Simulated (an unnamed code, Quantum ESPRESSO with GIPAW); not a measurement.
# 39K and 81Br NMR of KBr, calculated

Aim: the magnetic shielding of every site in KBr.

Calculated with Quantum ESPRESSO with GIPAW 8.0dev (patched build); DFT, PBE, plane-wave PAW (pslibrary 1.0.0 recipes), scalar-relativistic, GIPAW; a patched development version of the program.

## (1) Starting point

The structure is cubic, space group Pm-3m (No. 221). The conventional cell has a = 4.037 Å, b = 4.037 Å, c = 4.037 Å, α = 90.00°, β = 90.00°, γ = 90.00°. Nearest to Br lie 8 K at 3.50 Å. Nearest to K lie 8 Br at 3.50 Å. Farther neighbours and most contacts between anions are not listed.

Coordinates:

```cif
data_structure
_symmetry_space_group_name_H-M 'P 1'
_symmetry_Int_Tables_number 1
_cell_length_a 4.0365
_cell_length_b 4.0365
_cell_length_c 4.0365
_cell_angle_alpha 90.000
_cell_angle_beta 90.000
_cell_angle_gamma 90.000
_cell_volume 65.77
loop_
_atom_site_label
_atom_site_type_symbol
_atom_site_fract_x
_atom_site_fract_y
_atom_site_fract_z
_atom_site_occupancy
Br1 Br 0.50000 0.50000 0.50000 1
K2 K 0.00000 0.00000 0.00000 1
```

The cell is a computed entry of the Materials Project; it need not be the form that is stable at ambient conditions.

This structure had its atoms and cell relaxed beforehand (DFT, PBE, plane-wave PAW (pslibrary 1.0.0 recipes), Quantum ESPRESSO with GIPAW), starting from the database entry, since shieldings follow bond lengths closely.

## (2) Ground state

The shielding is a linear response of the occupied states, which this run provides. It is converged far beyond what an energy needs, since the response uses the wavefunctions themselves. No empty states are asked for: the response is solved without them. The mesh has a spacing of 0.26 Å⁻¹ at most. The PAW files were made with ld1.x from the pslibrary 1.0.0 recipes, with GIPAW reconstruction switched on.

Contents of scf.in:

```
&control
  calculation = 'scf'
  prefix = 'x'
  outdir = './tmp/'
  pseudo_dir = './'
/
&system
  ibrav = 0
  nat = 2
  ntyp = 2
  ecutwfc = 55
  ecutrho = 330
  nbnd = 8
/
&electrons
  conv_thr = 1.0d-10
  mixing_beta = 0.7
  electron_maxstep = 100
/
ATOMIC_SPECIES
  Br 79.904 Br.pbe-n-kjpaw_psl.1.0.0-gipaw.UPF
  K 39.098 K.pbe-spn-kjpaw_psl.1.0.0-gipaw.UPF
CELL_PARAMETERS angstrom
  4.03654508 0.00000000 0.00000000
  0.00000000 4.03654508 0.00000000
  0.00000000 0.00000000 4.03654508
ATOMIC_POSITIONS crystal
  Br 0.50000000 0.50000000 0.50000000
  K 0.00000000 0.00000000 0.00000000
K_POINTS automatic
  6 6 6 1 1 1
```

Started as:

```sh
$ mpirun -np 2 pw.x -nk 2 -in scf.in > scf.out
```

The program printed:

```text
using ibrav=0 with symmetry is DISCOURAGED, use correct ibrav instead

     bravais-lattice index     =            0
     lattice parameter (alat)  =       7.6280  a.u.
     unit-cell volume          =     443.8396 (a.u.)^3
     number of atoms/cell      =            2
     number of atomic types    =            2
     number of electrons       =        16.00
     number of Kohn-Sham states=            8
     kinetic-energy cutoff     =      55.0000  Ry
     charge density cutoff     =     330.0000  Ry
     scf convergence threshold =      1.0E-10
     mixing beta               =       0.7000
     number of iterations used =            8  plain     mixing
     Exchange-correlation= SLA-PW-PBX-PBC
                           (   1   4   3   4   0   0   0)
[...]
Br                7.00    79.90400     Br( 1.00)
     K                 9.00    39.09800     K ( 1.00)

     48 Sym. Ops., with inversion, found
[...]
number of k points=    10
[...]
Dense  grid:    45025 G-vectors     FFT dimensions: (  45,  45,  45)

     Smooth grid:    24405 G-vectors     FFT dimensions: (  40,  40,  40)

     Initial potential from superposition of free atoms

     starting charge      15.9812, renormalised to      16.0000
     Starting wfcs are   12 randomized atomic wfcs

     Self-consistent Calculation

     iteration #  1     ecut=    55.00 Ry     beta= 0.70
     Davidson diagonalization with overlap
     ethr =  1.00E-02,  avg # of iterations =  1.0

     Threshold (ethr) on eigenvalues was too large:
     Diagonalizing with lowered threshold

     Davidson diagonalization with overlap
     ethr =  3.49E-04,  avg # of iterations =  2.2

     total energy              =    -317.61040391 Ry
     estimated scf accuracy    <       0.04734396 Ry

     iteration #  2     ecut=    55.00 Ry     beta= 0.70
     Davidson diagonalization with overlap
     ethr =  2.96E-04,  avg # of iterations =  2.2

     total energy              =    -317.62488424 Ry
     estimated scf accuracy    <       0.00982896 Ry

     iteration #  3     ecut=    55.00 Ry     beta= 0.70
[...]
total energy              =    -317.62673125 Ry
     estimated scf accuracy    <       0.00020870 Ry

[...]
total energy              =    -317.62680976 Ry
[...]
iteration # 10     ecut=    55.00 Ry     beta= 0.70
     Davidson diagonalization with overlap
     ethr =  1.13E-11,  avg # of iterations =  2.6

     total energy              =    -317.62680976 Ry
     estimated scf accuracy    <          1.5E-10 Ry

     iteration # 11     ecut=    55.00 Ry     beta= 0.70
     Davidson diagonalization with overlap
     ethr =  9.26E-13,  avg # of iterations =  2.0

     End of self-consistent calculation
     [one-electron energies left out]

!    total energy              =    -317.62680976 Ry
     total all-electron energy =     -6417.441239 Ry
     estimated scf accuracy    <          8.8E-12 Ry

     The total energy is the sum of the following terms:
     one-electron contribution =     -22.20014208 Ry
     hartree contribution      =      17.28498422 Ry
     xc contribution           =     -20.02389943 Ry
     ewald contribution        =     -61.60130829 Ry
     one-center paw contrib.   =    -231.08644417 Ry

     convergence has been achieved in  11 iterations
[...]
JOB DONE.
```

Elapsed: 8.1 s, on 2 MPI ranks of Arm Neoverse V2, shared host; peak memory 0.27 GiB; 16 s of CPU time.

It converged in 11 cycles to an estimated accuracy of 9e-12 Ry, on 10 irreducible k-points.

## (3) Shieldings

A uniform field breaks periodicity, so gipaw.x applies it as a wave of small q and takes the limit. It solves for the first-order states, builds the induced current and gets the field at each nucleus by Biot–Savart; the PAW spheres add what the smooth waves miss near the nuclei. pawproj makes the reconstruction use the PAW data sets' own projectors.

Contents of nmr.in:

```
&inputgipaw
  job = 'nmr'
  prefix = 'x'
  tmp_dir = './tmp/'
  restart_mode = 'from_scratch'
  verbosity = 'low'
  q_gipaw = 0.01
  spline_ps = .true.
  conv_threshold = 1.0d-14
  use_nmr_macroscopic_shape = .true.
  pawproj(1) = .true.
  pawproj(2) = .true.
/
```

Started as:

```sh
$ mpirun -np 2 gipaw.x -nk 2 -in nmr.in > nmr.out
```

The program printed:

```text
[banner, memory and clock lines left out]
[a note of our patched build left out]

     Parallelizing q-star over 1 images

     IMPORTANT: XC functional enforced from input :
     Exchange-correlation= PBE
                           (   1   4   3   4   0   0   0)
     Any further DFT definition will be discarded
     Please, verify this is what you really want
[...]
projs nearly linearly dependent: l=0  n1,n2= 1, 2  s=  0.99585241
[...]
alpha_pv=     57.0035 eV

     spline_ps is .false., expect some extrapolation errors

     q-space interpolation up to    66.00 Rydberg

     GIPAW job: nmr
     NMR macroscopic correction: yes
             0.6667          0.0000          0.0000
             0.0000          0.6667          0.0000
             0.0000          0.0000          0.6667
[...]
Computing the magnetic susceptibility     isolve=0    ethr=  0.1000E-13
     Starting from scratch
     k-point #    1 of     5      pool #  1    cpu time:       1.3
[...]
End of magnetic susceptibility calculation

     f-sum rule (1st term):
           -17.2200          0.0000          0.0000
             0.0000        -17.2200          0.0000
             0.0000          0.0000        -17.2200

     f-sum rule (2nd term):
            -0.0683          0.0000          0.0000
             0.0000         -0.0683          0.0000
             0.0000          0.0000         -0.0683

     f-sum rule (should be   -17.2899):
           -17.2882          0.0000          0.0000
             0.0000        -17.2882          0.0000
             0.0000          0.0000        -17.2882

[... susceptibilities left out ...]
     Contributions to the NMR chemical shifts: -------------------------------

     Macroscopic shape contribution in ppm:                    9.02
             9.0227         -0.0000         -0.0000
            -0.0000          9.0227         -0.0000
            -0.0000         -0.0000          9.0227

     Core contribution in ppm:

     Atom  1  Br  pos: (  0.500000  0.500000  0.500000)  core sigma:        3103.41
     Atom  2  K   pos: (  0.000000  0.000000  0.000000)  core sigma:        1193.41

     Bare contribution in ppm:

     Atom  1  Br  pos: (  0.500000  0.500000  0.500000)  bare sigma:          62.21
[...]
Atom  2  K   pos: (  0.000000  0.000000  0.000000)  bare sigma:         118.54
[...]
Diamagnetic contribution in ppm:

     Atom  1  Br  pos: (  0.500000  0.500000  0.500000)  dia sigma:          -1.71
[...]
Atom  2  K   pos: (  0.000000  0.000000  0.000000)  dia sigma:          -4.09
[...]
Paramagnetic contribution in ppm:

     Atom  1  Br  pos: (  0.500000  0.500000  0.500000)  para sigma:       -1119.14
[...]
Atom  2  K   pos: (  0.000000  0.000000  0.000000)  para sigma:        -242.79
[...]
Paramagnetic US occ-occ contribution in ppm:

     Atom  1  Br  pos: (  0.500000  0.500000  0.500000)  para_oo sigma:           1.44
[...]
Atom  2  K   pos: (  0.000000  0.000000  0.000000)  para_oo sigma:           0.17
[...]
Paramagnetic US L_R Q_R contribution in ppm:

     Atom  1  Br  pos: (  0.500000  0.500000  0.500000)  para_lq sigma:         496.08
[...]
Atom  2  K   pos: (  0.000000  0.000000  0.000000)  para_lq sigma:         113.39
[...]
Total NMR chemical shifts in ppm: ---------------------------------------
     (adopting the Simpson convention for anisotropy and asymmetry)-----------

     Atom  1  Br  pos: (  0.500000  0.500000  0.500000)  Total sigma:        2551.32
          2551.3161         -0.0000          0.0000
             0.0000       2551.3161          0.0000
            -0.0000          0.0000       2551.3161

     Br      1    anisotropy:      0.00    eta:    0.0000
[...]
Atom  2  K   pos: (  0.000000  0.000000  0.000000)  Total sigma:        1187.66
          1187.6553          0.0000          0.0000
             0.0000       1187.6553          0.0000
             0.0000          0.0000       1187.6553

     K       2    anisotropy:      0.00    eta:    0.0000
[...]
```

It took 38 s on 2 MPI ranks; peak memory 0.24 GiB.

The f-sum rule is met to 0.0017 of 17.3 (0.010 %). Converged shieldings require that this miss be small, but a small miss does not prove them.

From the symmetric part of each tensor, with principal values σ11 ≤ σ22 ≤ σ33: σ_iso is their mean, the span is σ33 − σ11 and the skew 3(σ_iso − σ22)/span. (gipaw.x prints an anisotropy in another convention.)

| site | atom no. | atoms in cell | σ_iso (ppm) | span (ppm) | skew |
| --- | --- | --- | --- | --- | --- |
| Br | 1 | 1 | 2542 | 0 | - |
| K | 2 | 1 | 1178.6 | 0.0 | - |

The printed totals hold a macroscopic shape term of 9.0 ppm, which is taken off the shieldings here and below (some reference lines add a sphere's term back, as they say). It is the term of a spherical sample, from the valence susceptibility, a rough estimate, since the susceptibility converges slowly and lacks part of the PAW terms. Differences within the crystal don't depend on it, but shieldings of different compounds can't be compared to better than a few ppm without it.

Br and K sit on cubic site symmetry, where the tensor must be isotropic.

The quadrupolar nuclei (39K and 81Br) sit on sites where the field gradient vanishes by symmetry, so they have no quadrupolar coupling.

## (4) From shieldings to shifts

Covalently bonded atoms count as neighbours within 1.18 times the sum of their radii. Otherwise a cation's neighbours lie within 1.2 times its shortest bond (1.3 for large cations, each anion's radius taken off where they differ), and an anion's are the cations that count it.

| site | atom no. | atoms in cell | surroundings | bonds (Å) | σ_iso (ppm) |
| --- | --- | --- | --- | --- | --- |
| Br | 1 | 1 | bound to K8 | 3.496 | 2542 |
| K | 2 | 1 | KBr8 | 3.496 | 1178.6 |

## (5) What the settings change

Each row names what was changed: the structure as given shows what the relaxation did; another cutoff tests the basis; another functional shows how far the paramagnetic term hangs on the exchange-correlation form; GIPAW's default projectors test the reconstruction; another mesh tests the sampling of the zone.

Changes of σ_iso (ppm) against the run above (PBE, cutoffs 55 and 330 Ry, mesh 6×6×6, 91 s). Times are CPU times of pw.x and gipaw.x together, on 2 MPI ranks of Arm Neoverse V2, shared host; on a shared host they are rough. A run is marked as doubtful where the f-sum miss passes 0.015 electrons, or that much for each three atoms in larger cells (with Tl, Pb, Hg, Bi or Sn a third of that, or a mesh spacing over 0.26 Å⁻¹), or where the susceptibility is unphysically large.

| run | CPU time | f-sum miss | Br | K |
| --- | --- | --- | --- | --- |
| structure as given | 89 s | 0.0015 | +4.1 | +1.3 |
| cutoffs 35 and 280 Ry (coarse on purpose) | 48 s | 0.0072 | -6.5 | -4.6 |
| revPBE | 89 s | 0.0011 | +49.8 | +10.8 |
| GIPAW's own projectors | 91 s | 0.0017 | -0.7 | +0.3 |
| mesh 4×4×4 (marked) | 46 s | 0.046 | +37.0 | +6.5 |

The largest move is +49.8 ppm, on Br, from revPBE.

## (6) A bad input

One more run, with a slip of the kind that is easily made.

Changes to scf.in since step 2:

```diff
@@ -20,4 +20,4 @@
 ATOMIC_SPECIES
-  Br 79.904 Br.pbe-n-kjpaw_psl.1.0.0-gipaw.UPF
-  K 39.098 K.pbe-spn-kjpaw_psl.1.0.0-gipaw.UPF
+  Br 79.904 Br.pbe-n-kjpaw_psl.1.0.0.UPF
+  K 39.098 K.pbe-spn-kjpaw_psl.1.0.0.UPF
 CELL_PARAMETERS angstrom
```

Started as:

```sh
$ mpirun -np 2 pw.x -nk 2 -in scf.in > scf.out
```

This SCF reached its threshold; then the response:

Changes to nmr.in since step 3:

```diff
@@ -10,4 +10,2 @@
   use_nmr_macroscopic_shape = .true.
-  pawproj(1) = .true.
-  pawproj(2) = .true.
 /
```

Started as:

```sh
$ mpirun -np 2 gipaw.x -nk 2 -in nmr.in > nmr.out
```

The program printed:

```text
[banner, memory and clock lines left out]
[a note of our patched build left out]

     Parallelizing q-star over 1 images

     IMPORTANT: XC functional enforced from input :
     Exchange-correlation= PBE
                           (   1   4   3   4   0   0   0)
     Any further DFT definition will be discarded
     Please, verify this is what you really want

     WARNING: the pseudopotential of Br has no GIPAW data: results for this element lack core and reconstruction terms
     WARNING: the pseudopotential of K has no GIPAW data: results for this element lack core and reconstruction terms
[...]
alpha_pv=     57.0035 eV

     spline_ps is .false., expect some extrapolation errors

     q-space interpolation up to    66.00 Rydberg

     GIPAW job: nmr
     NMR macroscopic correction: yes
             0.6667          0.0000          0.0000
             0.0000          0.6667          0.0000
             0.0000          0.0000          0.6667
[...]
Computing the magnetic susceptibility     isolve=0    ethr=  0.1000E-13
     Starting from scratch
[...]
Paramagnetic contribution in ppm:

     Atom  1  Br  pos: (  0.500000  0.500000  0.500000)  para sigma:           0.00
[...]
Atom  2  K   pos: (  0.000000  0.000000  0.000000)  para sigma:           0.00
[...]
Paramagnetic US occ-occ contribution in ppm:

     Atom  1  Br  pos: (  0.500000  0.500000  0.500000)  para_oo sigma:           0.00
[...]
Atom  2  K   pos: (  0.000000  0.000000  0.000000)  para_oo sigma:           0.00
[...]
Paramagnetic US L_R Q_R contribution in ppm:

     Atom  1  Br  pos: (  0.500000  0.500000  0.500000)  para_lq sigma:           0.00
[...]
Atom  2  K   pos: (  0.000000  0.000000  0.000000)  para_lq sigma:           0.00
[...]
Total NMR chemical shifts in ppm: ---------------------------------------
     (adopting the Simpson convention for anisotropy and asymmetry)-----------

     Atom  1  Br  pos: (  0.500000  0.500000  0.500000)  Total sigma:          71.23
[...]
Br      1    anisotropy:     -0.00    eta:    0.0000
[...]
Atom  2  K   pos: (  0.000000  0.000000  0.000000)  Total sigma:         127.57
[...]
K       2    anisotropy:      0.00    eta:    0.0000
[...]
```

Run time: 37 s. Hardware: 2 MPI ranks; peak memory 0.24 GiB.

The run ends without an error, but the fault (files without GIPAW data) moves σ_iso of Br by -2480.1 ppm (both without the shape term); the f-sum rule is missed by 0.0017 electrons. Its numbers are not to be used. Without partial waves and core orbitals the core and reconstruction terms are missing.

## (7) Summary of results

```json
{
  "39K shielding without shape term": "1178.6 ppm",
  "81Br shielding without shape term": "2542 ppm"
}
```

In words: 39K has one site (KBr8), with isotropic shielding 1178.6 ppm (shape term left out). A shift needs a reference, δ = σ_ref − σ, fixed on measured compounds; for 39K of this kind at this level too few were at hand, or they scattered too widely about a line, so none is given. A finer mesh and a higher cutoff were not carried through on these files. The cheaper run with cutoffs 35 and 280 Ry takes about 50 % of the time and is off by 4.6 ppm on K, and by 6.5 ppm at most. The largest change with the functional is 49.8 ppm in absolute shielding; part of that drops out once each functional has its own reference line. This build of gipaw.x prints that it is not audited and that its numbers are no references by themselves. It also reports spline_ps as false although the input sets it; why was not traced.

[Banner, clock, file and message-heading lines were taken out of the pw.x and gipaw.x logs.]

[Logs are printed without paths, hosts, clocks, repeated set-up lines and the standing remarks that a program may print on its own settings, such as how far it seeks lower states.]

[Hosts, paths, dates, database ids (printed as entryN), source tags and the programs' standing remarks are cut or masked in the printed files.]

[Where no reference line passes its bar on scatter, no shift is given, so a measured shift of this compound may stand uncompared.]
